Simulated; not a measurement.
**Do the potentials matter for GW? SrTiO3 (I4/mcm) at Γ**

How far do the atomic datasets move the G0W0 levels of SrTiO3 (I4/mcm)?

Calculated with an electronic-structure code; G0W0 on PBE, plane waves, several kinds of atomic data.

**1. Starting point**

Symmetry: I4/mcm, No. 140, tetragonal system. Conventional cell: a = 5.511 Å, b = 5.511 Å, c = 7.796 Å, α = 90.00°, β = 90.00°, γ = 90.00°. Sr has 12 O at 2.73 to 2.78 Å nearest. Ti has 6 O at 1.95 Å nearest. Nearest to O lie 2 Ti at 1.95 Å and 4 Sr at 2.76 Å. O has 2 Ti at 1.95 Å and 4 Sr at 2.73 to 2.78 Å nearest. Farther neighbours and most contacts between anions are not listed.

The cell and positions come from the Crystallography Open Database and are kept as given unless a step says otherwise.

**2. PAW set soft_1 data**

Now the one-shot GW correction: screening in the RPA, then the self-energy of the levels asked for. This step takes PAW set soft_1 files.

This step: G0W0 on PBE, plane waves, PAW; PAW set soft_1.

input.yaml reads:

```yaml
crystal:
  lattice:
    - [-2.7555, 2.7555, 3.898]
    - [2.7555, -2.7555, 3.898]
    - [2.7555, 2.7555, -3.898]
  atoms:
    - { symbol: Sr, position: [0.75, 0.25, 0.5] }
    - { symbol: Sr, position: [0.25, 0.75, 0.5] }
    - { symbol: Ti, position: [0.0, 0.0, 0.0] }
    - { symbol: Ti, position: [0.5, 0.5, 0.0] }
    - { symbol: O, position: [0.25, 0.25, 0.0] }
    - { symbol: O, position: [0.75, 0.75, 0.0] }
    - { symbol: O, position: [0.7451, 0.2451, 0.9902] }
    - { symbol: O, position: [0.2451, 0.2549, 0.5] }
    - { symbol: O, position: [0.2549, 0.7549, 0.0098] }
    - { symbol: O, position: [0.7549, 0.7451, 0.5] }
kpoints:
  mp_grid: { grid: [2, 2, 2] }
hamiltonian:
  xc: pbe
  pseudopotentials: { kind: paw, paw: { folder: soft_1 } }
scf:
  occupations: { method: fixed }
gw:
  n_empty_bands: 493
  ecut_chi: 150.0
  qp_bands: [v6, c3]
  qp_kpoints: [[0, 0, 0]]
  screening: { model: contour_deformation }
```

Command:

```sh
$ dft run input.yaml --threads 2 --pin off --max-ram 73728MiB --backend cuda --events-out ev --progress --plain --runs-dir out --devices 1 --max-vram 13GiB
```

Numbers of over 12 decimals in the logs are rounded to 6 here.

Log:

```text
GPUs: using 1 of 1 available (devices: 1).
Engine: dft, x86_64-unknown-linux-gnu
Pseudopotentials: kind: paw
Pseudopotential: Sr, paw, valence charge 10, recommended cutoff 420 eV (normal), soft_1/Sr.paw
Pseudopotential: Ti, paw, valence charge 12, recommended cutoff 420 eV (normal), soft_1/Ti.paw
Pseudopotential: O, paw, valence charge 6, recommended cutoff 420 eV (normal), soft_1/O.paw
Functional definition: PBE
  parameter kappa = 0.804
  parameter beta = 0.066725
  exchange = pbe_x(kappa = kappa, mu = beta*pi^2/3)
  correlation = pbe_c(beta = beta)
device memory: the entry about to start is reckoned to put 1.9 GiB on a device that reports 34.6 GiB free (of which the cap on the GPU budget leaves the run 13.0 GiB)
GPU FFT provider: cuFFT
GPU libraries: cuBLAS 13.8.2, cuFFT 12.4.0, cuSOLVER 12.3.4
Crystal: 10 atoms, lattice volume = 118.387 Å³
Basis set: ecut = 420 eV, 2277 PW (Γ)
Bands: 50, of which v1, the nominal top of the filled ones, is band 40 counted from 1 (39 counted from 0)
Symmetry: 16 space group operations
Space group: I4/mcm (ITA 140), of the structure as read, at distance tolerance 4.9e-5 Å
k-points: 4 of 8
Non-local potential: Sr, projectors of the file, l = 0: 3, l = 1: 2, l = 2: 2
Non-local potential: Ti, projectors of the file, l = 0: 3, l = 1: 2, l = 2: 3, l = 3: 1
Non-local potential: O, projectors of the file, l = 0: 2, l = 1: 2, l = 2: 1
PAW form: soft (Blöchl's): semilocal exchange-correlation on the pseudo side does not see the compensation charge
PAW one-centre angular grid: Sr, 110 points (default); XC on 64 Gauss nodes
PAW one-centre angular grid: Ti, 590 points (default); XC on 64 Gauss nodes
PAW one-centre angular grid: O, 110 points (default); XC on 64 Gauss nodes
Initial density: superposition of atomic densities (chi_scale 0.1, normalization cell, long waves kept (reshape's long-wave potential 0.00 eV rms))
Initial wavefunctions: pseudopotential atomic-orbital guess
GPU buffer pool allocated for 64000 grid points (all kernels)
GPU transforms: local potential and band sums: pruned to the plane-wave sphere, on 40×40×40
Functional: x = pbe(κ = 0.804, μ = 0.219515), c = pbe(β = 0.066725)
SCF iter   1: F=—  HF=-15508.906080 eV  |F-HF|=—  |Δ(HF+E_count)|=         —  Δρ=5.08e-2  dr2=3.05e0  ethr=3.10e-3  ⟨swp⟩=4.8  Hψ=718  notcnv=0  defer=21
preconditioner: auto → Resta (q_TF=auto, 2.556 Å⁻¹)  ε∞=5.2  [insulator: Δε(μ)=2.242 eV  Ē_g=12.921 eV  n_scr=26 (ndim 8)  ℏωp=26.4 eV  f_vac=0.000  ε∞_Penn≈5.2]
SCF iter   2: F=—  HF=-15508.627743 eV  |F-HF|=—  |Δ(HF+E_count)|=   2.78e-1  Δρ=2.84e-2  dr2=7.83e-1  ethr=3.10e-3  ⟨swp⟩=2.8  Hψ=300  notcnv=0  defer=20
SCF iter   3: F=—  HF=-15508.633465 eV  |F-HF|=—  |Δ(HF+E_count)|=   5.72e-3  Δρ=1.63e-2  dr2=3.21e-1  ethr=9.79e-4  ⟨swp⟩=2.2  Hψ=366  notcnv=0  defer=20
SCF iter   4: F=—  HF=-15508.609692 eV  |F-HF|=—  |Δ(HF+E_count)|=   2.38e-2  Δρ=5.05e-3  dr2=1.98e-2  ethr=4.01e-4  ⟨swp⟩=2.8  Hψ=338  notcnv=0  defer=29
SCF iter   5: F=—  HF=-15508.618892 eV  |F-HF|=—  |Δ(HF+E_count)|=   9.20e-3  Δρ=1.25e-3  dr2=1.44e-3  ethr=2.47e-5  ⟨swp⟩=2.2  Hψ=351  notcnv=0  defer=27
SCF iter   6: F=—  HF=-15508.619898 eV  |F-HF|=—  |Δ(HF+E_count)|=   1.01e-3  Δρ=2.44e-4  dr2=6.13e-5  ethr=1.80e-6  ⟨swp⟩=2.0  Hψ=320  notcnv=0  defer=30
SCF iter   7: F=—  HF=-15508.620016 eV  |F-HF|=—  |Δ(HF+E_count)|=   1.19e-4  Δρ=9.79e-5  dr2=1.26e-5  ethr=7.66e-8  ⟨swp⟩=2.0  Hψ=340  notcnv=0  defer=15
SCF iter   8: F=—  HF=-15508.620018 eV  |F-HF|=—  |Δ(HF+E_count)|=   2.02e-6  Δρ=7.27e-5  dr2=5.04e-6  ethr=1.58e-8  ⟨swp⟩=2.0  Hψ=306  notcnv=0  defer=13
SCF iter   9: F=—  HF=-15508.620018 eV  |F-HF|=—  |Δ(HF+E_count)|=   7.33e-7  Δρ=1.63e-5  dr2=3.05e-7  ethr=6.30e-9  ⟨swp⟩=2.0  Hψ=301  notcnv=0  defer=13
SCF iter  10: F=-15508.620018 eV  HF=-15508.620018 eV  |F-HF|=8.80e-10  |Δ(HF+E_count)|=   8.85e-9  Δρ=2.21e-6  dr2=4.29e-9  ethr=1.25e-10  ⟨swp⟩=13.8  Hψ=846  notcnv=0
SCF 1 converged in 10 iterations: F = -15508.620018 eV  dr2 = 4.29e-9
[...]
device memory: the entry about to start is reckoned to put 2.3 GiB on a device that reports 34.6 GiB free (of which the cap on the GPU budget leaves the run 13.0 GiB)
NSCF: frozen V_eff on 4 k-points
[...]
device memory: the entry about to start is reckoned to put 3.3 GiB on a device that reports 33.3 GiB free (of which the cap on the GPU budget leaves the run 13.0 GiB)
NSCF: frozen V_eff on 4 k-points
G₀W₀ screening: q 1/4
[... further progress lines ...]
device memory: the entry about to start is reckoned to put 0.8 GiB on a device that reports 36.8 GiB free (of which the cap on the GPU budget leaves the run 13.0 GiB)
NSCF: frozen V_eff on 1 k-points
device memory: the entry about to start is reckoned to put 0.8 GiB on a device that reports 36.8 GiB free (of which the cap on the GPU budget leaves the run 13.0 GiB)
NSCF: frozen V_eff on 1 k-points
device memory: the entry about to start is reckoned to put 0.8 GiB on a device that reports 36.8 GiB free (of which the cap on the GPU budget leaves the run 13.0 GiB)
NSCF: frozen V_eff on 1 k-points
SCF converged after 10 iterations
Free energy (F): -15508.620018 eV
Harris-Foulkes:  -15508.620018 eV  (|F-HF|=8.80e-10)
Internal energy: -15508.620018 eV  (E = F + TS)
E sigma→0 (E₀):  -15508.620018 eV
Fermi energy:    10.107260 eV
--- Per-component energies (eV) ---
  E_band       = -403.943867
  E_kinetic    = 2046.864146
  E_local      = -4896.820905  (includes V_loc(G=0)·N_el)
  E_nonlocal   = 894.393110
  E_hartree    = 1699.333944
  E_xc         = -1021.526910
  E_vxc        = -1162.350059  (∫ρ·V_xc dr)
  E_paw        = -8436.404318  (= ΣΔE_a)
  E_vpaw       = -684.701704  (= ΣTr[D̂ρ^β])
  E_aug_tail   = 0.004553  (compensation charges beyond the density's cutoff)
  E_ewald      = -5794.463639
  E_smearing   = -0.000000  (= −TS)
  E_closure    = -0.000000  (closes the sum)
  Σ components = -15508.620018   (vs F -15508.620018, Δ=0.00e0)
--- Band table (eV) ---
  k-point 0: bands = [... 36 lower, 9.7692, 10.1012, 10.1073, 10.1073, 11.9011, 11.9011, 11.9017, 14.3546, ... 6 higher]
  k-point 1: bands = [... 36 lower, 8.5446, 9.3871, 9.3874, 10.0203, 12.0645, 13.8478, 13.8485, 13.8525, ... 6 higher]
  k-point 2: bands = [... 36 lower, 9.1966, 9.1966, 9.4835, 9.4835, 13.4056, 13.4056, 13.4601, 13.4601, ... 6 higher]
  k-point 3: bands = [... 36 lower, 8.5401, 9.3894, 9.3894, 10.0194, 12.0660, 13.8306, 13.8306, 13.8750, ... 6 higher]
--- G₀W₀: contour deformation, 7 samples at zero and on the imaginary axis and 0 off it, 8 q-points, 493 empty bands' worth ---
  eigenvalues of the whole cell's RPA ε∞ on this k-mesh (on a slab, of 1 + 4πα/V) = 8.5758, 8.5801, 8.5801; static W/v taken at q = 0 is 0.116568
  bands read: the sum over 533 bands ends inside a degenerate multiplet in 1 slot, whose members it reads at an even weight; the widest, k=2: bands 533 to 534 (counted from 1) at 1/2 each
    ik  band        ε_KS         Σx   Σc(E_QP)       V_xc       Z   E_QP_lin       E_QP  E_QP is
     0    35      9.7691   -26.5869     4.6948   -21.5316  0.7190     9.4057     9.4087  root
     0    36      9.7692   -26.5855     4.6950   -21.5299  0.7190     9.4057     9.4087  root
     0    37      9.7692   -26.5855     4.6950   -21.5299  0.7190     9.4057     9.4087  root
     0    38     10.1012   -26.2316     4.8701   -21.0054  0.7110     9.7422     9.7452  root
     0    39     10.1073   -26.2429     4.8685   -21.0196  0.7110     9.7494     9.7524  root
     0    40     10.1073   -26.2429     4.8685   -21.0196  0.7110     9.7494     9.7524  root
     0    41     11.9011   -12.4308    -6.7926   -20.3240  0.7301    13.0335    13.0017  root
     0    42     11.9011   -12.4308    -6.7926   -20.3240  0.7301    13.0335    13.0017  root
     0    43     11.9017   -12.4249    -6.7983   -20.3250  0.7301    13.0354    13.0034  root
```

Wall time 6.1 s (1 × NVIDIA H100 80GB HBM3 (shared by 6 runs) with 2 threads of AMD EPYC 7R13 (Zen 3), shared host); peak memory 1.2 GiB.

Reading the cycles: dr2 is the Hartree energy of the density residual (eV), the measure of convergence; HF is the Harris–Foulkes estimate of the energy, which meets the free energy F at convergence.

Numbers from this step:

```
bands summed                                 : 533
RPA ε∞ on this mesh (eigenvalues)            : 8.576, 8.580, 8.580
plane waves in the screening matrix          : 531
q-points in the mesh                         : 8
least direct G0W0 gap on the computed points : 3.249 eV
```

**3. Hard PAW data**

This step: G0W0 on PBE, plane waves, PAW.

input.yaml: that of step 2 with these lines changed.

```diff
@@ -20,3 +20,3 @@
   xc: pbe
-  pseudopotentials: { kind: paw, paw: { folder: soft_1 } }
+  pseudopotentials: { kind: paw, source: dft }
 scf:
```

Log:

```text
GPUs: using 1 of 1 available (devices: 1).
[...]
GPU FFT provider: cuFFT
GPU libraries: cuBLAS 13.8.2, cuFFT 12.4.0, cuSOLVER 12.3.4
Crystal: 10 atoms, lattice volume = 118.387 Å³
Basis set: ecut = 930 eV, 7631 PW (Γ)
Bands: 50, of which v1, the nominal top of the filled ones, is band 40 counted from 1 (39 counted from 0)
Symmetry: 16 space group operations
[...]
k-points: 4 of 8
[...]
GPU buffer pool allocated for 262144 grid points (all kernels)
[...]
SCF iter   1: F=—  HF=-15513.908332 eV  |F-HF|=—  |Δ(HF+E_count)|=         —  Δρ=9.13e-2  dr2=1.43e1  ethr=3.10e-3  ⟨swp⟩=5.0  Hψ=671  notcnv=0  defer=20
[...]
SCF iter  10: F=-15509.844008 eV  HF=-15509.844008 eV  |F-HF|=5.54e-9  |Δ(HF+E_count)|=   3.41e-7  Δρ=4.80e-6  dr2=2.29e-8  ethr=1.25e-10  ⟨swp⟩=9.2  Hψ=892  notcnv=0
SCF 1 converged in 10 iterations: F = -15509.844008 eV  dr2 = 2.29e-8
[...]
NSCF: frozen V_eff on 4 k-points
[...]
G₀W₀ screening: q 1/4
[... further progress lines ...]
[...]
SCF converged after 10 iterations
Free energy (F): -15509.844008 eV
[...]
Internal energy: -15509.844008 eV  (E = F + TS)
E sigma→0 (E₀):  -15509.844008 eV
Fermi energy:    10.122949 eV
[...]
--- Band table (eV) ---
  k-point 0: bands = [... 36 lower, 9.7759, 10.1170, 10.1229, 10.1229, 11.9057, 11.9057, 11.9063, 14.3611, ... 6 higher]
  k-point 1: bands = [... 36 lower, 8.5549, 9.3951, 9.3954, 10.0368, 12.0694, 13.8593, 13.8601, 13.8643, ... 6 higher]
  k-point 2: bands = [... 36 lower, 9.2090, 9.2090, 9.4961, 9.4961, 13.4148, 13.4148, 13.4697, 13.4697, ... 6 higher]
  k-point 3: bands = [... 36 lower, 8.5504, 9.3974, 9.3974, 10.0359, 12.0710, 13.8422, 13.8422, 13.8868, ... 6 higher]
[...]
0    35      9.7758   -26.5776     4.6640   -21.5206  0.7187     9.3793     9.3828  root
     0    36      9.7759   -26.5763     4.6644   -21.5189  0.7187     9.3794     9.3830  root
     0    37      9.7759   -26.5763     4.6644   -21.5189  0.7187     9.3794     9.3830  root
     0    38     10.1170   -26.2305     4.8382   -21.0045  0.7109     9.7256     9.7292  root
     0    39     10.1229   -26.2419     4.8362   -21.0189  0.7109     9.7326     9.7362  root
     0    40     10.1229   -26.2419     4.8362   -21.0189  0.7109     9.7326     9.7362  root
     0    41     11.9057   -12.4185    -6.8097   -20.3072  0.7302    13.0153    12.9848  root
     0    42     11.9057   -12.4185    -6.8097   -20.3072  0.7302    13.0153    12.9848  root
     0    43     11.9063   -12.4125    -6.8155   -20.3082  0.7302    13.0170    12.9865  root
```

Run time: 8.2 s. Hardware: 1 × NVIDIA H100 80GB HBM3 (shared by 6 runs) with 2 threads; peak memory 1.6 GiB; 8 s of CPU time.

This step gave:

```
bands summed                                 : 533
RPA ε∞ on this mesh (eigenvalues)            : 8.594, 8.598, 8.598
plane waves in the screening matrix          : 531
q-points in the mesh                         : 8
least direct G0W0 gap on the computed points : 3.249 eV
```

**4. Norm-conserving data**

This step: G0W0 on PBE, plane waves, norm-conserving pseudopotentials.

input.yaml: that of step 3 with these lines changed.

```diff
@@ -20,3 +20,3 @@
   xc: pbe
-  pseudopotentials: { kind: paw, source: dft }
+  pseudopotentials: { kind: nc }
 scf:
```

Log:

```text
GPUs: using 1 of 1 available (devices: 1).
[...]
GPU FFT provider: cuFFT
GPU libraries: cuBLAS 13.8.2, cuFFT 12.4.0, cuSOLVER 12.3.4
Crystal: 10 atoms, lattice volume = 118.387 Å³
Basis set: ecut = 1240 eV, 11791 PW (Γ)
Bands: 50, of which v1, the nominal top of the filled ones, is band 40 counted from 1 (39 counted from 0)
Symmetry: 16 space group operations
[...]
k-points: 4 of 8
[...]
0    38     10.1706   -26.2487     4.8462   -21.0131  0.7111     9.7775     9.7812  root
     0    39     10.1765   -26.2602     4.8445   -21.0275  0.7111     9.7848     9.7884  root
     0    40     10.1765   -26.2602     4.8445   -21.0275  0.7111     9.7848     9.7884  root
     0    41     11.9664   -12.3902    -6.7942   -20.2745  0.7306    13.0875    13.0565  root
     0    42     11.9664   -12.3902    -6.7942   -20.2745  0.7306    13.0875    13.0565  root
     0    43     11.9670   -12.3842    -6.8001   -20.2754  0.7306    13.0893    13.0582  root
[key lines of the parts left out:]
SCF converged after 9 iterations
Free energy (F): -7901.407166 eV
Fermi energy:    10.176488 eV
```

The job ended after 13 s (1 × NVIDIA H100 80GB HBM3 (shared by 6 runs) with 2 threads; peak memory 1.9 GiB).

Numbers from this step:

| Property | Result |
| --- | --- |
| bands summed | 533 |
| RPA ε∞ on this mesh (eigenvalues) | 8.547, 8.551, 8.551 |
| plane waves in the screening matrix | 531 |
| least direct G0W0 gap on the computed points | 3.268 eV |

**5. All-electron data**

This step: G0W0 on PBE, plane waves, all-electron datasets made for the crystal.

input.yaml: that of step 4 with these lines changed.

```diff
@@ -20,3 +20,3 @@
   xc: pbe
-  pseudopotentials: { kind: nc }
+  pseudopotentials: { kind: all_electron }
 scf:
```

Log:

```text
GPUs: using 1 of 1 available (devices: 1).
[...]
GPU FFT provider: cuFFT
GPU libraries: cuBLAS 13.8.2, cuFFT 12.4.0, cuSOLVER 12.3.4
Crystal: 10 atoms, lattice volume = 118.387 Å³
Basis set: ecut = 2805 eV, 39957 PW (Γ), exchange–correlation on 192×192×192 points (8 copies of the dense FFT grid, shifted against one another)
Bands: 101, of which v1, the nominal top of the filled ones, is band 84 counted from 1 (83 counted from 0)
[...]
0    82     12.4435   -26.2275     4.8370   -21.0030  0.7110    12.0524    12.0560  root
     0    83     12.4494   -26.2388     4.8354   -21.0174  0.7110    12.0598    12.0634  root
     0    84     12.4494   -26.2388     4.8354   -21.0174  0.7110    12.0598    12.0634  root
     0    85     14.2319   -12.4178    -6.8192   -20.3115  0.7302    15.3365    15.3064  root
     0    86     14.2319   -12.4178    -6.8192   -20.3115  0.7302    15.3365    15.3064  root
     0    87     14.2325   -12.4118    -6.8252   -20.3125  0.7302    15.3381    15.3080  root
[key lines of the parts left out:]
SCF converged after 11 iterations
Free energy (F): -231811.310490 eV
Fermi energy:    12.449403 eV
```

Elapsed: 24 s, on 1 × NVIDIA H100 80GB HBM3 (shared by 6 runs) with 2 threads; peak memory 4.8 GiB.

This step gave:

| Quantity | Value |
| --- | --- |
| bands summed | 577 |
| RPA ε∞ on this mesh (eigenvalues) | 8.595, 8.600, 8.600 |
| plane waves in the screening matrix | 531 |
| least direct G0W0 gap on the computed points | 3.243 eV |

**6. The levels at Γ**

PBE levels at Γ, in eV from the top filled level at Γ, which need not be the valence top:

```
band  PAW set soft_1  hard PAW  norm-conserving  all-electron
  v6          -0.338    -0.347           -0.350        -0.347
  v5          -0.338    -0.347           -0.350        -0.347
  v4          -0.338    -0.347           -0.350        -0.347
  v3          -0.006    -0.006           -0.006        -0.006
  v2           0.000     0.000            0.000         0.000
  v1           0.000     0.000            0.000         0.000
  c1           1.794     1.783            1.790         1.782
  c2           1.794     1.783            1.790         1.782
  c3           1.794     1.783            1.790         1.783
```

G0W0 levels at Γ, in eV from the top filled level at Γ, which need not be the valence top:

```
band  PAW set soft_1  hard PAW  norm-conserving  all-electron
  v6          -0.344    -0.353           -0.357        -0.352
  v5          -0.344    -0.353           -0.357        -0.352
  v4          -0.344    -0.353           -0.357        -0.352
  v3          -0.007    -0.007           -0.007        -0.007
  v2           0.000     0.000            0.000         0.000
  v1           0.000     0.000            0.000         0.000
  c1           3.249     3.249            3.268         3.243
  c2           3.249     3.249            3.268         3.243
  c3           3.251     3.250            3.270         3.245
```

Times are wall times on 1 × NVIDIA H100 80GB HBM3 (shared by 6 runs) with 2 threads of AMD EPYC 7R13 (Zen 3), shared host, good to a factor of about two.

```
           data  cutoff (eV)  plane waves  electrons   time  host memory (GiB)
 PAW set soft_1          420         2277       80.0  6.1 s                1.2
       hard PAW          930         7631       80.0  8.2 s                1.6
norm-conserving         1240        11791       80.0   13 s                1.9
   all-electron         2805        39957      168.0   24 s                4.8
```

**7. Summary of results**

```yaml
paw_set_soft_1: direct gap at Γ 3.25 eV (start 1.79 eV)
hard_paw: direct gap at Γ 3.25 eV (start 1.78 eV)
norm_conserving: direct gap at Γ 3.27 eV (start 1.79 eV)
all_electron: direct gap at Γ 3.24 eV (start 1.78 eV)
settings: 2×2×2 mesh, 493 empty bands, screening to 150 eV
```

**Reading.** Against the all-electron run, the direct G0W0 gap at Γ differs by +0.01 eV (PAW set soft_1), +0.01 eV (hard PAW) and +0.03 eV (norm-conserving), and the starting gap by +0.01, +0.0003 and +0.01 eV. The largest difference in any level is +0.03 eV, for c3 on norm-conserving data. All runs share mesh, empty bands and screening cutoff, which are modest; harder data converge more slowly in bands, so part of the differences is basis error. The many-body steps are scalar-relativistic: spin-orbit coupling is not in them.

[Paths, hosts, dates, memory and timing lines, banners, echoed tables and standing remarks are left out of the program output.]

[Logs are printed without paths, hosts, clocks, repeated set-up lines and the standing remarks that a program may print on its own settings, such as how far it seeks lower states.]

[Runs of the session that timed out or met a known fault of the program may be left out.]

[Cells called generated may have been cut or substituted from an entry of the Crystallography Open Database or the Materials Project.]

[Hosts, paths, dates, database ids (printed as entryN), source tags and the programs' standing remarks are cut or masked in the printed files.]
